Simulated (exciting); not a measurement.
# Electron–core-hole interaction in the Hf L₃ spectrum of Li2HfO3, part 2 of 2

Aim: the Hf L₃ absorption edge of Li2HfO3 with the electron–hole interaction treated explicitly, and what each term of the kernel does.

exciting sodium; X-ray absorption, core-level Bethe-Salpeter equation, exchange and statically screened direct term, Tamm-Dancoff, all-electron LAPW+lo LDA.

So far. Step 6 (Exchange alone): Maxima (height): 2.6 eV (0.83) and 6.5 eV (0.78). The spectrum is that of the independent-particle run within 1 %. Step 7 (Direct term alone): Maxima (height): -2.0 eV (1.00). The spectrum is that of the singlet run within 1 %.

### 8. Local-field cutoff

Changed against the first singlet run: cutoff of the screened term (bohr⁻¹) from 3 to 1.5 and cutoff of the exchange term (bohr⁻¹) from 2 to 1.5.

Contents of input.xml:

```
<input>
  <title>Li2HfO3</title>
  <structure speciespath="." autormt="false" epslat="1.0e-5">
    <crystal>
      <basevect>9.1096992202 -3.9615733188 0.0000000000</basevect>
      <basevect>9.1096992202 3.9615733188 0.0000000000</basevect>
      <basevect>-0.1307264437 0.0000000000 6.0607429459</basevect>
    </crystal>
    <species speciesfile="Hf.xml" rmt="2.228">
      <atom coord="0.0000000000 0.0000000000 0.0000000000"/>
    </species>
    <species speciesfile="O.xml" rmt="1.615">
      <atom coord="0.1402422900 0.1402422900 0.5093301100"/>
      <atom coord="0.5000000000 0.5000000000 0.0000000000"/>
      <atom coord="0.8597577100 0.8597577100 0.4906698900"/>
    </species>
    <species speciesfile="Li.xml" rmt="1.977">
      <atom coord="0.3433117200 0.3433117200 0.4928079300"/>
      <atom coord="0.6566882800 0.6566882800 0.5071920700"/>
    </species>
  </structure>
  <groundstate do="skip" xctype="LDA_PW" ngridk="4 4 4" rgkmax="7" gmaxvr="14" nempty="8" swidth="0.001" maxscl="100" epsengy="1e-5"/>
  <xs xstype="BSE" ngridk="3 3 4" ngridq="3 3 4" vkloff="0.097 0.273 0.493" rgkmax="7" nempty="33" gqmax="1.5" lmaxapwwf="5" lmaxemat="3" broad="0.08820" tevout="true">
    <energywindow intv="346.633 348.250" points="439"/>
    <screening screentype="full" nempty="54"/>
    <BSE xas="true" xasspecies="1" xasatom="1" xasedge="L3" bsetype="singlet" nstlxas="1 29"/>
    <qpointset>
      <qpoint>0 0 0</qpoint>
    </qpointset>
    <plan>
      <doonly task="xsgeneigvec"/>
      <doonly task="screen"/>
      <doonly task="scrcoulint"/>
      <doonly task="exccoulint"/>
    </plan>
  </xs>
</input>
```

Contents of input.xml for the last start (plan only):

```
  <plan>
    <doonly task="bse"/>
  </plan>
```

Command:

```console
$ OMP_NUM_THREADS=1 mpirun -n 4 exciting
$ OMP_NUM_THREADS=4 exciting
```

Numbers of over 12 decimals in the logs are rounded to 6 here.

Log:

```text
| EXCITING SODIUM started for task xsgeneigvec ( 301)                          =
One-shot GS runs for BSE calculations
One-shot GS runs for k+qmt/2 grids
Info(xsgeneigvec): Generating eigenvectors for Q-point      1
Info(xsgeneigvec): Generation of eigenvectors finished
| EXCITING SODIUM started for task screen ( 430)                               =
Info(screenlauncher): Calculating screening for unshifted q-grid.
Info(screenlauncher): Number of q points:      14
Info(screenlauncher): lowest (partially)  unoccupied state:     26
[...]
Info(setup_bse_block): Setting up RR part of hamiltonian
Info(setup_bse_block): Singlet spin state
Info(bse): Diagonalizing RR Hamiltonian (TDA)
Info(bse): Invoking Lapack routine ZHEEVR
      4176 eigen solutions found in the interval:
         i1=       1 i2=    4176
Info(bse): Writing excition energies and oscillator strengths to text file.
Info(makespectrum_dist): Making spectrum using formula for coupling with time reversed AR basis.
Info(makespectrum_dist): Using formalism for vanishing momentum transfer.
Info(writederived): Writing quantities derived from the macroscopic dielectric function.
Info(bselauncher): Spectrum finished for iqmt=  1
Info(bselauncher): All done for BSE type singlet
```

Wall time 8.4 min (4 MPI ranks of Intel Xeon at 2.70GHz, shared host).

These settings are cheaper. Against the singlet run the r.m.s. difference is 6 %. The highest maximum lies at -2.4 eV (0.98), against -2.0 eV (1.00). The first bright state moves from -2.51 to -2.82 eV. The kernels miss the short-range part of the Coulomb interaction, its components above their cutoff.

```
E (eV)  first run  this run
 -11.0       0.09      0.09
 -10.0       0.10      0.11
  -9.0       0.13      0.14
  -8.0       0.17      0.18
  -7.0       0.22      0.24
  -6.0       0.31      0.34
  -5.0       0.45      0.50
  -4.0       0.65      0.72
  -3.0       0.89      0.93
  -2.0       1.00      0.97
  -1.0       0.95      0.90
   0.0       0.92      0.88
   1.0       0.91      0.87
   2.0       0.83      0.79
   3.0       0.68      0.64
   4.0       0.53      0.51
   5.0       0.43      0.41
   6.0       0.35      0.34
   7.0       0.31      0.29
   8.0       0.27      0.26
   9.0       0.25      0.24
  10.0       0.23      0.22
  11.0       0.22      0.21
  12.0       0.21      0.21
  13.0       0.20      0.20
  14.0       0.20      0.20
  15.0       0.19      0.19
  16.0       0.18      0.18
  17.0       0.17      0.17
  18.0       0.16      0.17
  19.0       0.16      0.16
  20.0       0.15      0.16
  21.0       0.15      0.15
```

### 9. From independent particles to the full kernel

```
      level  curve passes 0.15 (eV)  highest maximum (eV)  its height
         IP                    -3.7                   2.6        0.83
        RPA                    -3.7                   2.6        0.83
direct only                    -8.4                  -2.0        1.00
    singlet                    -8.4                  -2.0        1.00
```

```
E (eV)    IP   RPA  direct only  singlet
 -11.0  0.04  0.04         0.09     0.09
 -10.0  0.05  0.05         0.10     0.10
  -9.0  0.05  0.05         0.13     0.13
  -8.0  0.06  0.06         0.17     0.17
  -7.0  0.07  0.07         0.22     0.22
  -6.0  0.09  0.09         0.31     0.31
  -5.0  0.11  0.11         0.45     0.45
  -4.0  0.14  0.14         0.65     0.65
  -3.0  0.18  0.18         0.89     0.89
  -2.0  0.25  0.25         1.00     1.00
  -1.0  0.35  0.35         0.95     0.95
   0.0  0.50  0.50         0.92     0.92
   1.0  0.68  0.68         0.91     0.91
   2.0  0.81  0.81         0.83     0.83
   3.0  0.83  0.83         0.68     0.68
   4.0  0.79  0.79         0.53     0.53
   5.0  0.77  0.77         0.43     0.43
   6.0  0.78  0.78         0.35     0.35
   7.0  0.77  0.77         0.31     0.31
   8.0  0.70  0.70         0.27     0.27
   9.0  0.59  0.59         0.25     0.25
  10.0  0.48  0.48         0.23     0.23
  11.0  0.41  0.41         0.22     0.22
  12.0  0.36  0.36         0.21     0.21
  13.0  0.33  0.33         0.20     0.20
  14.0  0.30  0.30         0.20     0.20
  15.0  0.28  0.28         0.19     0.19
  16.0  0.27  0.27         0.18     0.18
  17.0  0.26  0.26         0.17     0.17
  18.0  0.25  0.25         0.16     0.16
  19.0  0.23  0.23         0.16     0.16
  20.0  0.23  0.23         0.15     0.15
  21.0  0.22  0.22         0.15     0.15
```

### 10. Summary of results

* absorber and edge: Hf L₃, atom 1
* surroundings: 6 O at 2.10 Å (octahedral, site symmetry 2/m)
* first bright state: -2.51 eV from the Kohn–Sham onset, on this mesh
* highest maximum: -2.0 eV
* cost of the BSE run: 25 min on 4 MPI ranks of Intel Xeon at 2.70GHz, shared host; the last task ran on as many threads

What this shows: Is a core exciton bound? Yes on this mesh: the first bright state (over 5 % of the brightest) lies at -2.51 eV from the Kohn–Sham onset and at -2.88 eV from the lowest bare transition of its own mesh. Exchange alone changes the independent-particle spectrum by 0.0 % r.m.s. Leaving exchange out of the full kernel changes the spectrum by 0.0 % r.m.s. A mesh of 36 points doesn't converge binding energies, and fine structure above the first lines is partly noise of the mesh. The kernel cutoff is low for a compact core orbital, so the effect of exchange is a lower bound. The zero comes from the unshifted 4×4×4 ground-state mesh; it is exact only where the band minimum lies on that mesh. The conduction states carry no spin here, so the exchange coupling to the spinor core hole is only partly held. This core level is treated alone, with no coupling to its spin–orbit partner. The Kohn–Sham onset, 9444 eV, is no photon energy (tabulated edge of the element: 9561 eV): the scale needs a rigid shift. No quasiparticle correction widens the gap or stretches the bands. Vibrations and energy-dependent lifetimes are left out. The structure is a Materials Project entry, computed there, and may be a hypothetical form.

[Banner, clock and machine lines of the logs are left out without a mark of their own.]

[Logs are printed without paths, hosts, clocks, repeated set-up lines and the standing remarks that a program may print on its own settings, such as how far it seeks lower states.]

[Hosts, paths, dates, database ids (printed as entryN), source tags and the programs' standing remarks are cut or masked in the printed files.]
